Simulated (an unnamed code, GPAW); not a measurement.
## CaP2 (model structure): optical spectrum from first principles

Aim: the dielectric function of CaP2 (model structure), and the optical constants that follow from it. The structure is a model built here, which may or may not match a known phase. It was built so: All N replaced by P and Sr replaced by Ca in the I4/mmm structure of SrN2. The cell is first relaxed with the unnamed code.

Method: DFT, PBE, plane-wave PAW (GPAW data sets), scalar-relativistic, RPA, optical limit, in GPAW 26.7.0.

### Step 1. Set-up

Symmetry: I4/mmm, No. 139, tetragonal system. Conventional cell: a = 4.351 Å, b = 4.351 Å, c = 7.172 Å, α = 90.00°, β = 90.00°, γ = 90.00°. Ca has 10 P at 2.89 to 3.16 Å nearest. Nearest to P lie 1 P at 1.40 Å and 5 Ca at 2.89 to 3.16 Å. All N replaced by P and Sr replaced by Ca in the I4/mmm structure of SrN2. Farther neighbours are not listed.

Coordinates:

```cif
data_structure
_symmetry_space_group_name_H-M 'P 1'
_symmetry_Int_Tables_number 1
_cell_length_a 4.7251
_cell_length_b 4.7251
_cell_length_c 4.7251
_cell_angle_alpha 125.166
_cell_angle_beta 125.166
_cell_angle_gamma 81.263
_cell_volume 67.90
loop_
_atom_site_label
_atom_site_type_symbol
_atom_site_fract_x
_atom_site_fract_y
_atom_site_fract_z
_atom_site_occupancy
Ca1 Ca 0.00000 0.00000 0.00000 1
P2 P 0.59760 0.59760 0.00000 1
P3 P 0.40240 0.40240 0.00000 1
```

### Step 2. Relaxation

The structure was built or cut out here, so it is relaxed before any spectrum is computed.

This step: DFT, PBE, plane-wave PAW, default files, scalar-relativistic, relaxation (unnamed code).

Input file input.yaml:

```yaml
crystal:
  lattice:
    - [-2.17572393, 2.17572393, 3.58592911]
    - [2.17572393, -2.17572393, 3.58592911]
    - [2.17572393, 2.17572393, -3.58592911]
  atoms:
    - { symbol: Ca, position: [0.0, 0.0, 0.0] }
    - { symbol: P, position: [0.5976, 0.5976, 0.0] }
    - { symbol: P, position: [0.4024, 0.4024, 0.0] }
kpoints:
  mp_grid: { grid: [7, 7, 7] }
scf:
  occupations: { method: fermi_dirac, width: 0.05 }
hamiltonian:
  xc: pbe
output:
  forces: true
  stress: true
relax:
  f_tol: 0.02
  max_steps: 50
  cell: {}
```

Started as:

```
$ dft run input.yaml --threads 1 --pin off --max-ram 4096MiB --backend cpu --events-out ev --progress --plain --runs-dir out
```

Numbers of over 12 decimals in the logs are rounded to 6 here.

The log of the run:

```text
Engine: dft, aarch64-unknown-linux-gnu
Pseudopotentials: kind: paw
Pseudopotential: Ca, paw, valence charge 10, recommended cutoff 420 eV (normal), Ca.paw
Pseudopotential: P, paw, valence charge 5, recommended cutoff 420 eV (normal), P.paw
Functional definition: PBE
  parameter kappa = 0.804
  parameter beta = 0.066725
  exchange = pbe_x(kappa = kappa, mu = beta*pi^2/3)
  correlation = pbe_c(beta = beta)
Crystal: 3 atoms, lattice volume = 67.900 Å³
Basis set: ecut = 420 eV, 1299 PW (Γ), exchange–correlation on 64×64×64 points (8 copies of the dense FFT grid, shifted against one another)
Bands: 14, of which v1, the nominal top of the filled ones, is band 10 counted from 1 (9 counted from 0)
Symmetry: 16 space group operations
Space group: I4/mmm (ITA 139), of the structure as read, at distance tolerance 4.1e-5 Å
k-points: 40 of 343
Non-local potential: Ca, projectors of the file, l = 0: 3, l = 1: 2, l = 2: 2
Non-local potential: P, projectors of the file, l = 0: 2, l = 1: 2, l = 2: 2
PAW form: soft (Blöchl's): semilocal exchange-correlation on the pseudo side does not see the compensation charge
PAW one-centre angular grid: Ca, 110 points (default); XC on 64 Gauss nodes
PAW one-centre angular grid: P, 110 points (default); XC on 64 Gauss nodes
Initial density: superposition of atomic densities (neutral atoms: chi_scale 0, normalization atom), corrected by the library's trained network
Initial wavefunctions: pseudopotential atomic-orbital guess
Functional: x = pbe(κ = 0.804, μ = 0.219515), c = pbe(β = 0.066725)
SCF iter   1: F=—  HF=-3316.924450 eV  |F-HF|=—  |Δ(HF+E_count)|=         —  Δρ=1.01e-2  dr2=1.24e-1  ethr=1.77e-3  ⟨swp⟩=9.1  Hψ=4837  notcnv=0
preconditioner: auto → Kerker (q_TF=auto, 2.225 Å⁻¹)  [metal: Δε(μ)=0.065 eV  Ē_g=6.777 eV  σ=0.050 eV  W_gap=0.31  n_scr=14 (ndim 8)  ℏωp=14.3 eV  f_vac=0.000  D(μ)=1.61/eV (n_scr^D=14)]
SCF iter   2: F=—  HF=-3316.898936 eV  |F-HF|=—  |Δ(HF+E_count)|=   2.55e-2  Δρ=5.14e-3  dr2=3.19e-2  ethr=6.20e-4  ⟨swp⟩=2.9  Hψ=1115  notcnv=0
SCF iter   3: F=—  HF=-3316.892293 eV  |F-HF|=—  |Δ(HF+E_count)|=   6.64e-3  Δρ=1.65e-3  dr2=3.22e-3  ethr=1.59e-4  ⟨swp⟩=3.4  Hψ=1152  notcnv=0
SCF iter   4: F=—  HF=-3316.892599 eV  |F-HF|=—  |Δ(HF+E_count)|=   3.06e-4  Δρ=3.58e-4  dr2=1.36e-4  ethr=1.61e-5  ⟨swp⟩=2.6  Hψ=964  notcnv=0
SCF iter   5: F=—  HF=-3316.892640 eV  |F-HF|=—  |Δ(HF+E_count)|=   4.12e-5  Δρ=9.31e-5  dr2=8.33e-6  ethr=6.82e-7  ⟨swp⟩=2.9  Hψ=976  notcnv=0
SCF iter   6: F=—  HF=-3316.892640 eV  |F-HF|=—  |Δ(HF+E_count)|=   9.17e-8  Δρ=2.15e-5  dr2=3.82e-7  ethr=4.17e-8  ⟨swp⟩=2.6  Hψ=999  notcnv=0
SCF iter   7: F=-3316.892641 eV  HF=-3316.892641 eV  |F-HF|=4.63e-9  |Δ(HF+E_count)|=   2.06e-7  Δρ=5.20e-6  dr2=2.35e-8  ethr=5.00e-10  ⟨swp⟩=5.6  Hψ=2182  notcnv=0
SCF 1 converged in 7 iterations: F = -3316.892641 eV  dr2 = 2.35e-8
  greatest PAW one-centre occupation: 0.995 electrons in one spin orbital (limit 2), on the Ca atom at site 0 (counted from 0), in its partial waves of l = 0
relax step   1: F+E_penalty+E_count = -3316.89264054 eV  Δ(F+E_penalty+E_count) = +0.000e0 eV  max|allowed force component| = 6.354e1 eV/Å  Δτ_max = 0.0000 Å  P = +66.220 GPa  Ω = 67.900 Å³  (7 SCF iters, dr2 threshold 1.00e-7 eV, accepted)
Crystal: 3 atoms, lattice volume = 65.560 Å³
Basis set: ecut = 420 eV, 1253 PW (Γ), exchange–correlation on 64×64×64 points (8 copies of the dense FFT grid, shifted against one another)
Initial density: handed on by an earlier stage of this run
Initial wavefunctions: those handed on with the density
SCF iter   1: F=—  HF=-3329.144564 eV  |F-HF|=—  |Δ(HF+E_count)|=         —  Δρ=4.17e-2  dr2=1.20e0  ethr=3.10e-3  ⟨swp⟩=8.5  Hψ=4263  notcnv=0
preconditioner: auto → Kerker (q_TF=auto, 2.238 Å⁻¹)  [metal: Δε(μ)=0.124 eV  Ē_g=7.937 eV  σ=0.050 eV  W_gap=0.43  n_scr=14 (ndim 8)  ℏωp=15.9 eV  f_vac=0.000  D(μ)=2.05/eV (n_scr^D=14)]
SCF iter   2: F=—  HF=-3328.817333 eV  |F-HF|=—  |Δ(HF+E_count)|=   3.27e-1  Δρ=2.08e-2  dr2=2.67e-1  ethr=3.10e-3  ⟨swp⟩=3.0  Hψ=1195  notcnv=0
SCF iter   3: F=—  HF=-3328.732750 eV  |F-HF|=—  |Δ(HF+E_count)|=   8.46e-2  Δρ=1.87e-3  dr2=2.36e-3  ethr=1.34e-3  ⟨swp⟩=3.0  Hψ=1078  notcnv=0
SCF iter   4: F=—  HF=-3328.731643 eV  |F-HF|=—  |Δ(HF+E_count)|=   1.11e-3  Δρ=6.61e-4  dr2=4.55e-4  ethr=1.18e-5  ⟨swp⟩=3.1  Hψ=1034  notcnv=0
SCF iter   5: F=—  HF=-3328.731676 eV  |F-HF|=—  |Δ(HF+E_count)|=   3.31e-5  Δρ=2.21e-4  dr2=4.67e-5  ethr=2.28e-6  ⟨swp⟩=2.0  Hψ=843  notcnv=0
SCF iter   6: F=—  HF=-3328.731676 eV  |F-HF|=—  |Δ(HF+E_count)|=   1.91e-7  Δρ=4.96e-5  dr2=2.95e-6  ethr=2.33e-7  ⟨swp⟩=2.8  Hψ=882  notcnv=0
SCF iter   7: F=-3328.731676 eV  HF=-3328.731676 eV  |F-HF|=2.07e-8  |Δ(HF+E_count)|=   6.14e-7  Δρ=1.07e-5  dr2=1.06e-7  ethr=1.50e-9  ⟨swp⟩=6.0  Hψ=2258  notcnv=0
SCF 2 converged in 7 iterations: F = -3328.731676 eV  dr2 = 1.06e-7
relax step   2: F+E_penalty+E_count = -3328.73167612 eV  Δ(F+E_penalty+E_count) = -1.184e1 eV  max|allowed force component| = 8.439e0 eV/Å  Δτ_max = 0.1982 Å  P = +13.456 GPa  Ω = 65.560 Å³  energy of the carried Pulay correction = +3.311e-4 eV  (7 SCF iters, dr2 threshold 3.00e-7 eV, accepted)
Crystal: 3 atoms, lattice volume = 64.852 Å³
Basis set: ecut = 420 eV, 1241 PW (Γ), exchange–correlation on 64×64×64 points (8 copies of the dense FFT grid, shifted against one another)
iter 1 solved again at ethr=1.92e-4 eV; its pass at ethr=3.10e-3 eV (dr2=3.84e-2 eV) is discarded
SCF iter   1: F=—  HF=-3329.379654 eV  |F-HF|=—  |Δ(HF+E_count)|=         —  Δρ=7.19e-3  dr2=4.02e-2  ethr=1.92e-4  ⟨swp⟩=2.0  Hψ=4923  notcnv=0
preconditioner: auto → Kerker (q_TF=auto, 2.243 Å⁻¹)  [metal: Δε(μ)=0.033 eV  Ē_g=8.146 eV  σ=0.050 eV  W_gap=0.16  n_scr=14 (ndim 8)  ℏωp=16.0 eV  f_vac=0.000  D(μ)=1.93/eV (n_scr^D=14)]
SCF iter   2: F=—  HF=-3329.368874 eV  |F-HF|=—  |Δ(HF+E_count)|=   1.08e-2  Δρ=4.18e-3  dr2=1.48e-2  ethr=1.92e-4  ⟨swp⟩=1.8  Hψ=649  notcnv=0
SCF iter   3: F=—  HF=-3329.363250 eV  |F-HF|=—  |Δ(HF+E_count)|=   5.62e-3  Δρ=7.23e-4  dr2=6.48e-4  ethr=7.39e-5  ⟨swp⟩=2.2  Hψ=934  notcnv=0
SCF iter   4: F=—  HF=-3329.363180 eV  |F-HF|=—  |Δ(HF+E_count)|=   7.02e-5  Δρ=2.27e-4  dr2=5.87e-5  ethr=3.24e-6  ⟨swp⟩=2.4  Hψ=866  notcnv=0
SCF iter   5: F=—  HF=-3329.363189 eV  |F-HF|=—  |Δ(HF+E_count)|=   8.93e-6  Δρ=6.37e-5  dr2=3.34e-6  ethr=2.94e-7  ⟨swp⟩=2.5  Hψ=972  notcnv=0
SCF iter   6: F=-3329.363192 eV  HF=-3329.363192 eV  |F-HF|=1.51e-7  |Δ(HF+E_count)|=   2.62e-6  Δρ=1.50e-5  dr2=1.54e-7  ethr=1.50e-9  ⟨swp⟩=4.0  Hψ=2497  notcnv=0
SCF 3 converged in 6 iterations: F = -3329.363192 eV  dr2 = 1.54e-7
relax step   3: F+E_penalty+E_count = -3329.36319194 eV  Δ(F+E_penalty+E_count) = -6.315e-1 eV  max|allowed force component| = 4.927e0 eV/Å  Δτ_max = 0.0116 Å  P = +8.282 GPa  Ω = 64.852 Å³  energy of the carried Pulay correction = +4.336e-4 eV  (6 SCF iters, dr2 threshold 3.00e-7 eV, accepted)
[... from here on, the SCF cycles and remarks between the steps are left out ...]
relax step   4: F+E_penalty+E_count = -3329.76135077 eV  Δ(F+E_penalty+E_count) = -3.982e-1 eV  max|allowed force component| = 1.521e0 eV/Å  Δτ_max = 0.0216 Å  P = +3.546 GPa  Ω = 64.141 Å³  energy of the carried Pulay correction = +5.376e-4 eV  (6 SCF iters, dr2 threshold 3.00e-7 eV, accepted)
relax step   5: F+E_penalty+E_count = -3329.81131965 eV  Δ(F+E_penalty+E_count) = -4.997e-2 eV  max|allowed force component| = 1.570e-1 eV/Å  Δτ_max = 0.0237 Å  P = +0.416 GPa  Ω = 66.050 Å³  energy of the carried Pulay correction = +2.608e-4 eV  (5 SCF iters, dr2 threshold 3.00e-7 eV, accepted)
relax step   6: F+E_penalty+E_count = -3329.82393535 eV  Δ(F+E_penalty+E_count) = -1.262e-2 eV  max|allowed force component| = 1.252e-2 eV/Å  Δτ_max = 0.0026 Å  P = +0.458 GPa  Ω = 65.408 Å³  energy of the carried Pulay correction = +3.529e-4 eV  (5 SCF iters, dr2 threshold 3.00e-7 eV, accepted)
relax step   7: F+E_penalty+E_count = -3329.82974644 eV  Δ(F+E_penalty+E_count) = -5.811e-3 eV  max|allowed force component| = 3.870e-2 eV/Å  Δτ_max = 0.0122 Å  P = -0.175 GPa  Ω = 66.228 Å³  energy of the carried Pulay correction = +2.354e-4 eV  (5 SCF iters, dr2 threshold 3.00e-7 eV, accepted)
relax step   8: F+E_penalty+E_count = -3329.83078285 eV  Δ(F+E_penalty+E_count) = -1.036e-3 eV  max|allowed force component| = 7.449e-3 eV/Å  Δτ_max = 0.0028 Å  P = -0.003 GPa  Ω = 65.831 Å³  energy of the carried Pulay correction = +2.921e-4 eV  (5 SCF iters, dr2 threshold 3.00e-7 eV, accepted)
relax step   9: F+E_penalty+E_count = -3329.83081246 eV  Δ(F+E_penalty+E_count) = -2.961e-5 eV  max|allowed force component| = 4.225e-4 eV/Å  Δτ_max = 0.0010 Å  P = -0.003 GPa  Ω = 65.825 Å³  energy of the carried Pulay correction = +2.930e-4 eV  (5 SCF iters, dr2 threshold 8.78e-9 eV, accepted)
relax step  10: F+E_penalty+E_count = -3329.83267163 eV  Δ(F+E_penalty+E_count) = -1.859e-3 eV  max|allowed force component| = 1.791e-3 eV/Å  Δτ_max = 0.0000 Å  P = +0.036 GPa  Ω = 65.825 Å³  stress off target by 1.30e-1 GPa  SCF on the basis re-selected at this cell (its energy is not comparable with the rows above)  (5 SCF iters)
relax step  11: F+E_penalty+E_count = -3329.83270936 eV  Δ(F+E_penalty+E_count) = -3.773e-5 eV  max|allowed force component| = 5.662e-4 eV/Å  Δτ_max = 0.0010 Å  P = +0.004 GPa  Ω = 65.864 Å³  energy of the carried Pulay correction = -3.952e-6 eV  (4 SCF iters, dr2 threshold 4.25e-8 eV, accepted)
iter 1 solved again at ethr=2.36e-7 eV; its pass at ethr=3.10e-3 eV (dr2=4.72e-5 eV) is discarded
SCF iter   1: F=—  HF=-3329.832712 eV  |F-HF|=—  |Δ(HF+E_count)|=         —  Δρ=5.52e-6  dr2=1.65e-8  ethr=2.36e-7  ⟨swp⟩=4.3  Hψ=6021  notcnv=0
eigensolver tolerance schedule: the retry pair's looser diagonalisation over-reported the residual by 2868.40 of it (diagonalisation noise at 0.28 of the residual, at the tolerance the schedule requests for it); recorded, not acted on — ethr = c·dr2/N_el stays at c = 1.0e-1
SCF iter   2: F=—  HF=-3329.832713 eV  |F-HF|=—  |Δ(HF+E_count)|=   1.41e-6  Δρ=3.61e-6  dr2=7.95e-9  ethr=8.23e-11  ⟨swp⟩=3.5  Hψ=1210  notcnv=0
SCF iter   3: F=—  HF=-3329.832713 eV  |F-HF|=—  |Δ(HF+E_count)|=   9.10e-9  Δρ=9.04e-7  dr2=5.80e-10  ethr=3.97e-11  ⟨swp⟩=2.1  Hψ=779  notcnv=0
SCF iter   4: F=—  HF=-3329.832713 eV  |F-HF|=—  |Δ(HF+E_count)|=  2.75e-10  Δρ=4.22e-7  dr2=1.69e-10  ethr=2.90e-12  ⟨swp⟩=2.2  Hψ=741  notcnv=0
SCF iter   5: F=-3329.832713 eV  HF=-3329.832713 eV  |F-HF|=9.09e-13  |Δ(HF+E_count)|=  6.28e-11  Δρ=7.08e-8  dr2=2.12e-12  ethr=1.00e-12  ⟨swp⟩=5.2  Hψ=2889  notcnv=0
SCF 12 converged in 5 iterations: F = -3329.832713 eV  dr2 = 2.12e-12
relax step  12: F+E_penalty+E_count = -3329.83271313 eV  Δ(F+E_penalty+E_count) = -3.775e-6 eV  max|allowed force component| = 5.556e-4 eV/Å  Δτ_max = 0.0000 Å  P = +0.004 GPa  Ω = 65.864 Å³  stress off target by 1.17e-2 GPa  SCF on the basis re-selected at this cell (its energy is not comparable with the rows above)  (5 SCF iters)
basis re-selected at this cell: Δ(F+E_penalty+E_count) = -3.775e-6 eV, ΔP = +0.000 GPa vs the last step (what re-selecting the basis moved, of the pressure what is left beyond the Pulay correction that the steps carried, after the strain that the cell walked since its last selection, with what the two solves' SCF thresholds leave and, on support functions, any second-order correction that the steps lacked; it is no m [...]
SCF converged after 5 iterations
Free energy (F): -3329.832713 eV
Harris-Foulkes:  -3329.832713 eV  (|F-HF|=9.09e-13)
Internal energy: -3329.813721 eV  (E = F + TS)
E sigma→0 (E₀):  -3329.823217 eV
Entropy (-TS):   -0.018992 eV (-6.331 meV/atom)
Fermi energy:    7.593649 eV
--- Per-component energies (eV) ---
  E_band       = -127.867343
  E_kinetic    = 417.755455
  E_local      = -874.679156  (includes V_loc(G=0)·N_el)
  E_nonlocal   = 131.554651
  E_hartree    = 284.712509
  E_xc         = -259.936142
  E_vxc        = -292.343952  (∫ρ·V_xc dr)
  E_paw        = -1997.025217  (= ΣΔE_a)
  E_vpaw       = -79.579361  (= ΣTr[D̂ρ^β])
  E_aug_tail   = 0.000000  (compensation charges beyond the density's cutoff)
  E_ewald      = -1032.195820
  E_smearing   = -0.018992  (= −TS)
  E_closure    = -0.000000  (closes the sum)
  Σ components = -3329.832713   (vs F -3329.832713, Δ=0.00e0)
--- Forces (eV/Å), atoms counted from 1 ---
  atom   1  Ca    -0.00000000     0.00000000     0.00000000
  atom   2  P     -0.00000000    -0.00000000     0.00055558
  atom   3  P     -0.00000000     0.00000000    -0.00055558
  max |Σ_I F_I| component: 4.16e-17 eV/Å
--- Stress (GPa, compression-positive) ---
        0.000535       0.000000       0.000000
        0.000000       0.000535       0.000000
        0.000000       0.000000       0.011710
  P = ⅓ Tr σ = 0.0043 GPa (0.043 kbar)
--- Relaxed structure (10 steps of the walk, 10 accepted, 2 SCFs on fresh bases) ---
  F+E_penalty+E_count = -3329.83271313 eV   max|allowed force component| = 5.556e-4 eV/Å   (the final SCF, on the basis selected at the relaxed cell)
  cell:  # Å, volume = 65.8636 Å³
    - [-2.034362, 2.034362, 3.978588]
    - [2.034362, -2.034362, 3.978588]
    - [2.034362, 2.034362, -3.978588]
  atoms:
    - { symbol: Ca, position: [-2.156756383023779e-18, -2.1567563830238423e-18, 0] }
    - { symbol: P, position: [0.630732, 0.630732, 0] }
    - { symbol: P, position: [0.369268, 0.369268, 0] }
```

Elapsed: 22 s, on 1 thread of Arm Neoverse V2, shared host; peak memory 0.35 GiB.

Step by step:

```csv
step,energy less that of the first step (eV),largest force component (eV/Å),pressure (GPa),volume (Å³)
1,0.0000,63.5435,66.22,67.90
2,-11.8390,8.4388,13.46,65.56
3,-12.4706,4.9271,8.28,64.85
4,-12.8687,1.5211,3.55,64.14
5,-12.9187,0.1570,0.42,66.05
6,-12.9313,0.0125,0.46,65.41
7,-12.9371,0.0387,-0.18,66.23
8,-12.9381,0.0074,0.00,65.83
9,-12.9382,0.0004,0.00,65.82
10*,-12.9400,0.0018,0.04,65.82
11,-12.9401,0.0006,0.00,65.86
12*,-12.9401,0.0006,0.00,65.86
```

Relaxation steps marked * repeat the geometry before them on a plane-wave basis chosen anew for their cell, so energy and pressure can jump there.

The run keeps the 16 symmetry operations that it works with, so distortions that break them were not tested.

```csv
"conventional cell, symmetrised",before,after,change
a (Å),4.351,4.069,-6.5 %
b (Å),4.351,4.069,-6.5 %
c (Å),7.172,7.957,+10.9 %
volume (Å³/atom),22.63,21.95,-3.0 %
```

The atoms that moved most (Å, as changes of fractional coordinates times the final cell):

```csv
atom,dx,dy,dz,length
P2,0.000,0.000,0.264,0.264
P3,0.000,0.000,-0.264,0.264
```

Final coordinates:

```cif
data_structure
_symmetry_space_group_name_H-M 'P 1'
_symmetry_Int_Tables_number 1
_cell_length_a 4.9098
_cell_length_b 4.9098
_cell_length_c 4.9098
_cell_angle_alpha 131.044
_cell_angle_beta 131.044
_cell_angle_gamma 71.743
_cell_volume 65.86
loop_
_atom_site_label
_atom_site_type_symbol
_atom_site_fract_x
_atom_site_fract_y
_atom_site_fract_z
_atom_site_occupancy
Ca1 Ca 0.00000 0.00000 0.00000 1
P2 P 0.63073 0.63073 0.00000 1
P3 P 0.36927 0.36927 0.00000 1
```

The relaxation ends with a largest force component of 5.6e-4 eV/Å and a pressure of 0.00 GPa.

[end of part 1 of 2]

[Machine, clock and banner lines and Python warnings are left out of the logs.]

[Logs are printed without paths, hosts, clocks, repeated set-up lines and the standing remarks that a program may print on its own settings, such as how far it seeks lower states.]

[Hosts, paths, dates, database ids (printed as entryN), source tags and the programs' standing remarks are cut or masked in the printed files.]
